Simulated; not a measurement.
# G0W0 on several functionals: MgIn2O4 (Fd-3m)

One-shot GW is not self-consistent; how far does the start matter for MgIn2O4 (Fd-3m)?

Program: an electronic-structure code. Level of theory: G0W0 on several functionals, plane waves, PAW. Results are calculated unless marked as measured.

In doubt: masses and optical values from hybrid runs of this build are listed as unsure (steps 3, 4), which bears on the screening that GW takes from such a start.

### 1. The starting structure

The structure is cubic, space group Fd-3m (No. 227). Conventional cell: a = 9.060 Å, b = 9.060 Å, c = 9.060 Å, α = 90.00°, β = 90.00°, γ = 90.00°. Nearest to Mg lie 4 O at 2.05 Å. Nearest to In lie 6 O at 2.21 Å. Nearest to O lie 1 Mg at 2.05 Å and 3 In at 2.21 Å. Farther neighbours and most contacts between anions are not listed.

The cell and positions are those that the Materials Project relaxed with its own functionals (PBE, PBE+U or r2SCAN), kept fixed. The default PAW set here is soft_2. Its files were made with PBE.

### 2. G0W0 on LDA

Now the one-shot GW correction: screening in the RPA, then the self-energy of the levels asked for.

This step: G0W0 on LDA, plane waves, PAW.

File input.yaml:

```yaml
crystal:
  lattice:
    - [0.0, 4.529841, 4.529841]
    - [4.529841, 0.0, 4.529841]
    - [4.529841, 4.529841, 0.0]
  atoms:
    - { symbol: Mg, position: [0.75, 0.75, 0.75] }
    - { symbol: Mg, position: [0.5, 0.5, 0.5] }
    - { symbol: In, position: [0.625, 0.125, 0.125] }
    - { symbol: In, position: [0.125, 0.125, 0.125] }
    - { symbol: In, position: [0.125, 0.625, 0.125] }
    - { symbol: In, position: [0.125, 0.125, 0.625] }
    - { symbol: O, position: [0.369122, 0.369122, 0.369122] }
    - { symbol: O, position: [0.357366, 0.880878, 0.880878] }
    - { symbol: O, position: [0.880878, 0.880878, 0.357366] }
    - { symbol: O, position: [0.880878, 0.357366, 0.880878] }
    - { symbol: O, position: [0.369122, 0.369122, 0.892634] }
    - { symbol: O, position: [0.369122, 0.892634, 0.369122] }
    - { symbol: O, position: [0.880878, 0.880878, 0.880878] }
    - { symbol: O, position: [0.892634, 0.369122, 0.369122] }
kpoints:
  mp_grid: { grid: [4, 4, 4] }
hamiltonian:
  xc: lda
scf:
  occupations: { method: fixed }
gw:
  n_empty_bands: 1019
  ecut_chi: 180.0
  qp_bands: [v4, c4]
  qp_kpoints: band_edges
  screening: { model: contour_deformation }
```

On the command line:

```bash
dft run input.yaml --threads 3 --pin off --max-ram 92160MiB --backend cuda --events-out ev --progress --plain --runs-dir out --devices 1 --max-vram 13GiB
```

Numbers of over 12 decimals in the logs are rounded to 6 here.

Output:

```text
GPUs: using 1 of 1 available (devices: 1).
Engine: dft, x86_64-unknown-linux-gnu
Pseudopotentials: kind: paw
Pseudopotential: Mg, paw, valence charge 10, recommended cutoff 420 eV (normal), Mg.paw
Pseudopotential: In, paw, valence charge 13, recommended cutoff 420 eV (normal), In.paw
Pseudopotential: O, paw, valence charge 6, recommended cutoff 420 eV (normal), O.paw
Functional definition: SPW92
  exchange = slater_x
  correlation = pw_c
device memory: the entry about to start is reckoned to put 4.3 GiB on a device that reports 58.0 GiB free (of which the cap on the GPU budget leaves the run 13.0 GiB)
GPU FFT provider: cuFFT
GPU libraries: cuBLAS 13.8.2, cuFFT 12.4.0, cuSOLVER 12.3.4
Crystal: 14 atoms, lattice volume = 185.900 Å³
Basis set: ecut = 420 eV, 3695 PW (Γ)
Bands: 74, of which v1, the nominal top of the filled ones, is band 60 counted from 1 (59 counted from 0)
Symmetry: 48 space group operations
Space group: Fd-3m (ITA 227), of the structure as read, at distance tolerance 5.7e-5 Å
k-points: 8 of 64
Non-local potential: Mg, projectors of the file, l = 0: 3, l = 1: 2, l = 2: 1
Non-local potential: In, projectors of the file, l = 0: 2, l = 1: 2, l = 2: 2, l = 3: 2
Non-local potential: O, projectors of the file, l = 0: 2, l = 1: 2, l = 2: 1
PAW form: soft (Blöchl's): semilocal exchange-correlation on the pseudo side does not see the compensation charge
PAW frozen core: Mg, regenerated for the run's functional, and the local potential with it (the file was generated under x = pbe(κ = 0.804, μ = 0.219515), c = pbe(β = 0.066725))
PAW frozen core: In, regenerated for the run's functional, and the local potential with it (the file was generated under x = pbe(κ = 0.804, μ = 0.219515), c = pbe(β = 0.066725))
PAW frozen core: O, regenerated for the run's functional, and the local potential with it (the file was generated under x = pbe(κ = 0.804, μ = 0.219515), c = pbe(β = 0.066725))
PAW one-centre angular grid: Mg, 110 points (default); XC on 64 Gauss nodes
PAW one-centre angular grid: In, 590 points (default); XC on 64 Gauss nodes
PAW one-centre angular grid: O, 110 points (default); XC on 64 Gauss nodes
Initial density: superposition of atomic densities (neutral atoms: chi_scale 0, normalization atom), corrected by the library's trained network
Initial wavefunctions: pseudopotential atomic-orbital guess
GPU buffer pool allocated for 91125 grid points (all kernels)
GPU transforms: local potential and band sums: pruned to the plane-wave sphere, on 45×45×45
Functional: x = slater, c = lda
SCF iter   1: F=—  HF=-30080.823208 eV  |F-HF|=—  |Δ(HF+E_count)|=         —  Δρ=1.92e-2  dr2=6.03e-1  ethr=1.77e-3  ⟨swp⟩=5.0  Hψ=1977  notcnv=0  defer=93
preconditioner: auto → Resta (q_TF=auto, 2.536 Å⁻¹)  ε∞=4.2  [insulator: Δε(μ)=1.501 eV  Ē_g=15.499 eV  n_scr=58 (ndim 8)  ℏωp=27.8 eV  f_vac=0.054  ε∞_Penn≈4.2]
SCF iter   2: F=—  HF=-30080.656697 eV  |F-HF|=—  |Δ(HF+E_count)|=   1.67e-1  Δρ=5.33e-3  dr2=2.07e-2  ethr=5.02e-4  ⟨swp⟩=2.0  Hψ=863  notcnv=0  defer=94
SCF iter   3: F=—  HF=-30080.648961 eV  |F-HF|=—  |Δ(HF+E_count)|=   7.74e-3  Δρ=2.05e-3  dr2=5.00e-3  ethr=1.72e-5  ⟨swp⟩=2.0  Hψ=926  notcnv=0  defer=94
SCF iter   4: F=—  HF=-30080.647526 eV  |F-HF|=—  |Δ(HF+E_count)|=   1.43e-3  Δρ=8.97e-4  dr2=9.84e-4  ethr=4.17e-6  ⟨swp⟩=1.9  Hψ=546  notcnv=0  defer=85
SCF iter   5: F=—  HF=-30080.647188 eV  |F-HF|=—  |Δ(HF+E_count)|=   3.38e-4  Δρ=1.66e-4  dr2=3.74e-5  ethr=8.20e-7  ⟨swp⟩=2.9  Hψ=1062  notcnv=0  defer=57
SCF iter   6: F=—  HF=-30080.647179 eV  |F-HF|=—  |Δ(HF+E_count)|=   9.21e-6  Δρ=2.18e-5  dr2=9.45e-7  ethr=3.12e-8  ⟨swp⟩=2.0  Hψ=989  notcnv=0  defer=57
SCF iter   7: F=-30080.647178 eV  HF=-30080.647178 eV  |F-HF|=4.22e-10  |Δ(HF+E_count)|=   2.08e-7  Δρ=1.93e-6  dr2=7.47e-9  ethr=8.33e-11  ⟨swp⟩=10.5  Hψ=2553  notcnv=0
SCF 1 converged in 7 iterations: F = -30080.647178 eV  dr2 = 7.47e-9
  greatest PAW one-centre occupation: 1.000 electrons in one spin orbital (limit 2), on the Mg atom at site 1 (counted from 0), in its partial waves of l = 1
device memory: the entry about to start is reckoned to put 5.4 GiB (of the 5.4 GiB reckoned in all, the device holds 0.1 GiB already) on a device that reports 57.4 GiB free (of which the cap on the GPU budget leaves the run 13.0 GiB)
NSCF: frozen V_eff on 8 k-points
the band table was solved once the SCF had ended and its energy, with any forces and stress, was formed, with the checks that follow a solve (2217 applications of the Hamiltonian). They found nothing against the state; the energy, forces and stress were not computed again (output.eigenvalues in the input reference)
device memory: the entry about to start is reckoned to put 7.7 GiB on a device that reports 56.6 GiB free (of which the cap on the GPU budget leaves the run 13.0 GiB)
NSCF: frozen V_eff on 8 k-points
G₀W₀ screening: q 1/8
[... further progress lines ...]
device memory: the entry about to start is reckoned to put 1.3 GiB on a device that reports 43.9 GiB free (of which the cap on the GPU budget leaves the run 13.0 GiB)
NSCF: frozen V_eff on 1 k-points
SCF converged after 7 iterations
Free energy (F): -30080.647178 eV
Harris-Foulkes:  -30080.647178 eV  (|F-HF|=4.22e-10)
Internal energy: -30080.647178 eV  (E = F + TS)
E sigma→0 (E₀):  -30080.647178 eV
Fermi energy:    6.729504 eV
--- Per-component energies (eV) ---
  E_band       = -781.096675
  E_kinetic    = 2522.843497
  E_local      = -10170.178269  (includes V_loc(G=0)·N_el)
  E_nonlocal   = 2086.671639
  E_hartree    = 3797.142026
  E_xc         = -1484.232655
  E_vxc        = -1217.069898  (∫ρ·V_xc dr)
  E_paw        = -17802.592394  (= ΣΔE_a)
  E_vpaw       = -1597.670549  (= ΣTr[D̂ρ^β])
  E_aug_tail   = 0.019655  (compensation charges beyond the density's cutoff)
  E_ewald      = -9032.535153
  E_core_change = 2.214476  (= ΣΔE_core)
  E_smearing   = -0.000000  (= −TS)
  E_closure    = -0.000000  (closes the sum)
  Σ components = -30080.647178   (vs F -30080.647178, Δ=0.00e0)
--- Band table (eV; the first three rows and the last of 8) ---
  k-point 0: bands = [... 56 lower, 6.6649, 6.7295, 6.7295, 6.7295, 8.4236, 11.9119, 11.9119, 11.9119, ... 10 higher]
  k-point 1: bands = [... 56 lower, 6.3196, 6.6013, 6.6798, 6.6798, 9.4333, 12.0938, 12.3333, 12.3333, ... 10 higher]
  k-point 2: bands = [... 56 lower, 6.1793, 6.4487, 6.6660, 6.6660, 10.7136, 11.3727, 12.8318, 12.8318, ... 10 higher]
  k-point 7: bands = [... 56 lower, 6.0682, 6.0682, 6.4885, 6.4885, 11.6376, 11.6376, 12.6102, 12.6102, ... 10 higher]
--- G₀W₀: contour deformation, 7 samples at zero and on the imaginary axis and 3 off it, 64 q-points, 1019 empty bands' worth ---
  eigenvalues of the whole cell's RPA ε∞ on this k-mesh (on a slab, of 1 + 4πα/V) = 4.0727, 4.0727, 4.0727; static W/v taken at q = 0 is 0.245536
  bands read: the sum over 1079 bands ends inside a degenerate multiplet in 4 slots, whose members it reads at an even weight; the widest, k=0: bands 1078 to 1080 (counted from 1) at 2/3 each
  gw.qp_kpoints: band_edges: 8 of 8 stored k-points solved, in 1 pass; an edge of the gap read off the rows below is read off those points alone
    ik  band        ε_KS         Σx   Σc(E_QP)       V_xc       Z   E_QP_lin       E_QP  E_QP is
     0    57      6.6649   -26.7487     4.2264   -21.7799  0.7381     5.9124     5.9226  root
     0    58      6.7295   -26.7240     4.2128   -21.7694  0.7382     5.9776     5.9877  root
     0    59      6.7295   -26.7240     4.2128   -21.7694  0.7382     5.9776     5.9877  root
     0    60      6.7295   -26.7240     4.2128   -21.7694  0.7382     5.9776     5.9877  root
     0    61      8.4236   -11.3343    -3.1575   -15.2494  0.8155     9.1857     9.1811  root
     0    62     11.9119    -9.7642    -4.3721   -15.2252  0.8144    13.0168    13.0008  root
     0    63     11.9119    -9.7642    -4.3721   -15.2252  0.8144    13.0168    13.0008  root
     0    64     11.9119    -9.7642    -4.3721   -15.2252  0.8144    13.0168    13.0008  root
     1    57      6.3196   -26.0714     4.2176   -21.0839  0.7373     5.5380     5.5496  root
     1    58      6.6013   -26.5334     4.2394   -21.5371  0.7375     5.8337     5.8444  root
     1    59      6.6798   -26.6428     4.2077   -21.6949  0.7380     5.9295     5.9396  root
     1    60      6.6798   -26.6428     4.2077   -21.6949  0.7380     5.9295     5.9396  root
     1    61      9.4333   -13.0142    -3.0215   -16.8642  0.8004    10.2682    10.2619  root
     1    62     12.0938   -12.1645    -4.2807   -17.6164  0.7938    13.2863    13.2651  root
     1    63     12.3333   -11.0634    -4.4373   -16.6686  0.8022    13.5216    13.5012  root
     1    64     12.3333   -11.0634    -4.4373   -16.6686  0.8022    13.5216    13.5012  root
     2    57      6.1793   -25.9483     4.2871   -20.9096  0.7347     5.4167     5.4278  root
     2    58      6.4487   -26.3217     4.2722   -21.2743  0.7366     5.6618     5.6735  root
     2    59      6.6660   -26.5709     4.1966   -21.6370  0.7380     5.9187     5.9287  root
     2    60      6.6660   -26.5709     4.1966   -21.6370  0.7380     5.9187     5.9287  root
     2    61     10.7136   -13.7274    -3.5397   -18.2863  0.7881    11.7465    11.7327  root
     2    62     11.3727   -12.0898    -3.7316   -16.8398  0.7938    12.4070    12.3911  root
     2    63     12.8318   -13.2591    -4.6062   -19.1633  0.7830    14.1608    14.1299  root
     2    64     12.8318   -13.2591    -4.6062   -19.1633  0.7830    14.1608    14.1299  root
[...]
7    57      6.0682   -25.9504     4.3204   -20.8559  0.7342     5.2821     5.2943  root
     7    58      6.0682   -25.9504     4.3204   -20.8559  0.7342     5.2821     5.2943  root
     7    59      6.4885   -26.2754     4.2261   -21.2909  0.7373     5.7192     5.7302  root
     7    60      6.4885   -26.2754     4.2261   -21.2909  0.7373     5.7192     5.7302  root
     7    61     11.6376   -14.2666    -3.9259   -19.3482  0.7784    12.8155    12.7934  root
     7    62     11.6376   -14.2666    -3.9259   -19.3482  0.7784    12.8155    12.7934  root
     7    63     12.6102   -12.7452    -4.1883   -18.1004  0.7815    13.8008    13.7770  root
     7    64     12.6102   -12.7452    -4.1883   -18.1004  0.7815    13.8008    13.7770  root
```

Elapsed: 66 s, on 1 × NVIDIA H100 80GB HBM3 (shared by 6 runs) with 3 threads of AMD EPYC 7R13 (Zen 3), shared host; peak memory 3.7 GiB; 90 s of CPU time.

Numbers from this step:

| Quantity | Value |
| --- | --- |
| bands summed | 1079 |
| RPA ε∞ on this mesh (eigenvalues) | 4.073, 4.073, 4.073 |
| plane waves in the screening matrix | 965 |
| q-points in the mesh | 64 |
| G0W0 gap on the mesh | 3.193 eV |
| k of the valence top | 0, 0, 0 |
| k of the conduction bottom | 0, 0, 0 |
| starting gap on the mesh | 1.694 eV |
| Z at the valence top | 0.7382 |
| Z at the conduction bottom | 0.8155 |
| least direct G0W0 gap on the computed points | 3.193 eV |

The gap on the mesh goes from 1.69 eV to 3.19 eV, a correction of +1.50 eV. Between the two edge states, bare exchange in place of the xc potential would open the gap by 8.87 eV, and correlation takes back 7.37 eV.

### 3. G0W0 on HSE06

One-shot GW remembers its start. Another functional's orbitals and levels show by how much.

This step: G0W0 on HSE06, plane waves, PAW.

Changes to input.yaml since step 2:

```diff
@@ -23,3 +23,3 @@
 hamiltonian:
-  xc: lda
+  xc: hse06
 scf:
```

Output:

```text
GPUs: using 1 of 1 available (devices: 1).
[...]
davidson cushion auto → on  (no smearing: the cushion is to keep the highest requested band from converging to the state above it; pin scf.eigensolver.cushion to override)
[...]
GPU FFT provider: cuFFT
GPU libraries: cuBLAS 13.8.2, cuFFT 12.4.0, cuSOLVER 12.3.4
Crystal: 14 atoms, lattice volume = 185.900 Å³
Basis set: ecut = 420 eV, 3695 PW (Γ)
Bands: 74, of which v1, the nominal top of the filled ones, is band 60 counted from 1 (59 counted from 0)
[... 1 set-up line as in the run before ...]
[...]
k-points: 8 of 64
[...]
GPU buffer pool allocated for 91125 grid points (all kernels)
[...]
SCF iter   1: F=—  HF=-30784.685262 eV  |F-HF|=—  |Δ(HF+E_count)|=         —  Δρ=1.84e-3  dr2=5.92e-3  ethr=1.77e-3  ⟨swp⟩=9.2  Hψ=2780  notcnv=0
[...]
SCF iter   3: F=-30784.689425 eV  HF=-30784.689154 eV  |F-HF|=2.71e-4  |Δ(HF+E_count)|=   2.16e-4  Δρ=2.90e-4  dr2=7.04e-5  ethr=5.91e-8  ⟨swp⟩=3.1  Hψ=2943  notcnv=0
SCF 1 stopped early in 3 iterations: F = -30784.689425 eV  dr2 = 7.04e-5
[...]
GPU FFT provider: cuFFT
GPU libraries: cuBLAS 13.8.2, cuFFT 12.4.0, cuSOLVER 12.3.4
[...]
GPU buffer pool allocated for 91125 grid points (all kernels)
[...]
Frozen-core exchange: fock
[...]
Internal energy: -30799.308281 eV  (E = F + TS)
E sigma→0 (E₀):  -30799.308281 eV
Fermi energy:    5.992302 eV
[...]
--- Band table (eV; the first three rows and the last of 8) ---
  k-point 0: bands = [... 56 lower, 5.9194, 5.9923, 5.9923, 5.9923, 9.2945, 13.1304, 13.1304, 13.1304, ... 3 higher]
  k-point 1: bands = [... 56 lower, 5.5741, 5.8554, 5.9419, 5.9419, 10.2790, 13.2721, 13.5801, 13.5801, ... 3 higher]
  k-point 2: bands = [... 56 lower, 5.4302, 5.6917, 5.9312, 5.9312, 11.6845, 12.3851, 14.1410, 14.1410, ... 3 higher]
  k-point 7: bands = [... 56 lower, 5.3112, 5.3112, 5.7453, 5.7453, 12.7276, 12.7276, 13.7697, 13.7697, ... 3 higher]
  guard bands above this table: 7 of the run's 74 bands. The solve was not asked for them (output.publish_guard_bands: true or output.eigenvalues: true publishes all)
[...]
0    57      5.9194   -26.7974     3.7970   -22.7284  0.7824     5.6466     5.6474  root
     0    58      5.9923   -26.7611     3.7855   -22.7031  0.7825     5.7190     5.7198  root
     0    59      5.9923   -26.7611     3.7855   -22.7031  0.7825     5.7190     5.7198  root
     0    60      5.9923   -26.7611     3.7855   -22.7031  0.7825     5.7190     5.7198  root
     0    61      9.2945   -10.3942    -3.1916   -14.0140  0.8510     9.7236     9.7227  root
     0    62     13.1304    -8.9009    -4.0631   -13.4197  0.8505    13.5874    13.5860  root
     0    63     13.1304    -8.9009    -4.0631   -13.4197  0.8505    13.5874    13.5860  root
     0    64     13.1304    -8.9009    -4.0631   -13.4197  0.8505    13.5874    13.5860  root
[...]
7    61     12.7276   -13.2473    -3.7380   -17.7259  0.8225    13.4725    13.4682  root
     7    62     12.7276   -13.2473    -3.7380   -17.7259  0.8225    13.4725    13.4682  root
     7    63     13.7697   -11.4164    -3.8399   -15.9173  0.8260    14.4344    14.4306  root
     7    64     13.7697   -11.4164    -3.8399   -15.9173  0.8260    14.4344    14.4306  root
[key lines of the parts left out:]
Free energy (F): -30799.308281 eV
```

Elapsed: 3 min, on 1 × NVIDIA H100 80GB HBM3 (shared by 6 runs) with 3 threads; peak memory 4.3 GiB; 3.9 min of CPU time.

Numbers from this step:

* bands summed: 1079
* RPA ε∞ on this mesh (eigenvalues): 3.126, 3.126, 3.126
* plane waves in the screening matrix: 965
* q-points in the mesh: 64
* G0W0 gap on the mesh: 4.003 eV
* k of the valence top: 0, 0, 0
* k of the conduction bottom: 0, 0, 0
* starting gap on the mesh: 3.302 eV
* Z at the valence top: 0.7825
* Z at the conduction bottom: 0.8510
* least direct G0W0 gap on the computed points: 4.003 eV

Against the run with 4×4×4 mesh, 1019 empty bands, screening to 180 eV on LDA, the gap moves by +0.81 eV, while the start moved by +1.61 eV.

### 4. G0W0 on PBE0

This step: G0W0 on PBE0, plane waves, PAW.

Changes to input.yaml since step 3:

```diff
@@ -23,3 +23,3 @@
 hamiltonian:
-  xc: hse06
+  xc: pbe0
 scf:
```

Output:

```text
GPUs: using 1 of 1 available (devices: 1).
[...]
GPU FFT provider: cuFFT
GPU libraries: cuBLAS 13.8.2, cuFFT 12.4.0, cuSOLVER 12.3.4
Crystal: 14 atoms, lattice volume = 185.900 Å³
Basis set: ecut = 420 eV, 3695 PW (Γ)
Bands: 74, of which v1, the nominal top of the filled ones, is band 60 counted from 1 (59 counted from 0)
[... 1 set-up line as in the run before ...]
[...]
k-points: 8 of 64
[...]
0    63     13.4836    -8.8401    -3.9655   -12.9977  0.8595    13.6758    13.6755  root
     0    64     13.4836    -8.8401    -3.9655   -12.9977  0.8595    13.6758    13.6755  root
[...]
7    61     13.0980   -13.2314    -3.6432   -17.3414  0.8330    13.5660    13.5647  root
     7    62     13.0980   -13.2314    -3.6432   -17.3414  0.8330    13.5660    13.5647  root
     7    63     14.1376   -11.3617    -3.7303   -15.4876  0.8368    14.5343    14.5333  root
     7    64     14.1376   -11.3617    -3.7303   -15.4876  0.8368    14.5343    14.5333  root
[key lines of the parts left out:]
Free energy (F): -30797.560887 eV
Fermi energy:    5.595427 eV
```

Elapsed: 3.7 min, on 1 × NVIDIA H100 80GB HBM3 (shared by 6 runs) with 3 threads; peak memory 4.2 GiB.

This step gave:

```yaml
bands_summed: 1079
rpa_eps_infinity_on_this_mesh_eigenvalues: 2.981, 2.981, 2.981
plane_waves_in_the_screening_matrix: 965
g0w0_gap_on_the_mesh: 4.212 eV
k_of_the_valence_top: 0, 0, 0
k_of_the_conduction_bottom: 0, 0, 0
starting_gap_on_the_mesh: 4.004 eV
least_direct_g0w0_gap_on_the_computed_points: 4.212 eV
```

Against the run with 4×4×4 mesh, 1019 empty bands, screening to 180 eV on HSE06, the gap moves by +0.21 eV, while the start moved by +0.70 eV.

### 5. Side by side

All on the 4×4×4 mesh with 1019 empty bands and screening to 180 eV. Times are wall times on 1 × NVIDIA H100 80GB HBM3 (shared by 6 runs) with 3 threads of AMD EPYC 7R13 (Zen 3), shared host, good to a factor of about two.

| start | starting gap (eV) | shift (eV) | G0W0 gap (eV) | RPA ε∞ (harmonic mean) | Z (valence, conduction) | time |
| --- | --- | --- | --- | --- | --- | --- |
| LDA | 1.69 | +1.50 | 3.19 | 4.07 | 0.74, 0.82 | 66 s |
| HSE06 | 3.30 | +0.70 | 4.00 | 3.13 | 0.78, 0.85 | 3 min |
| PBE0 | 4.00 | +0.21 | 4.21 | 2.98 | 0.79, 0.86 | 3.7 min |

How the two edges are built up, in eV (the quasiparticle level is the starting level plus Σx plus Σc less Vxc):

| run | edge | start | Σx | Σc | Vxc | Z | QP |
| --- | --- | --- | --- | --- | --- | --- | --- |
| LDA | valence top | 6.73 | -26.72 | 4.21 | -21.77 | 0.74 | 5.99 |
| LDA | conduction bottom | 8.42 | -11.33 | -3.16 | -15.25 | 0.82 | 9.18 |
| HSE06 | valence top | 5.99 | -26.76 | 3.79 | -22.70 | 0.78 | 5.72 |
| HSE06 | conduction bottom | 9.29 | -10.39 | -3.19 | -14.01 | 0.85 | 9.72 |
| PBE0 | valence top | 5.60 | -26.76 | 3.65 | -23.11 | 0.79 | 5.58 |
| PBE0 | conduction bottom | 9.60 | -10.38 | -3.13 | -13.70 | 0.86 | 9.79 |

For a hybrid start, Vxc holds its share of exact exchange.

### 6. Outcome

```json
{"G0W0@LDA": "3.19 eV (start 1.69 eV)", "G0W0@HSE06": "4.00 eV (start 3.30 eV)", "G0W0@PBE0": "4.21 eV (start 4.00 eV)", "known limits": "not at the basis limit; no spin-orbit coupling"}
```

In words: The starting gaps span 2.31 eV and the G0W0 gaps 1.02 eV. Between LDA and PBE0, 1.02 eV of the 2.31 eV survives, 44 %. PBE0 screens less than LDA (ε∞ 2.98 against 4.07). Of the 1.02 eV by which its G0W0 gap is higher, the correlation part gives +0.60 eV, and exchange with the one-particle terms, which follow the orbitals, +0.42 eV. The smallest correction, +0.21 eV, is on PBE0, the start nearest to reproducing itself. Bands and cutoff are finite, so the gap is not at the basis limit. The miss can reach some tenths of an eV and take either sign; the mesh is an error of its own. The many-body steps are scalar-relativistic: spin-orbit coupling is not in them.

[Paths, hosts, dates, memory and timing lines, banners, echoed tables and standing remarks are left out of the program output.]

[Logs are printed without paths, hosts, clocks, repeated set-up lines and the standing remarks that a program may print on its own settings, such as how far it seeks lower states.]

[Runs of the session that timed out or met a known fault of the program may be left out.]

[Cells called generated may have been cut or substituted from an entry of the Crystallography Open Database or the Materials Project.]

[Hosts, paths, dates, database ids (printed as entryN), source tags and the programs' standing remarks are cut or masked in the printed files.]
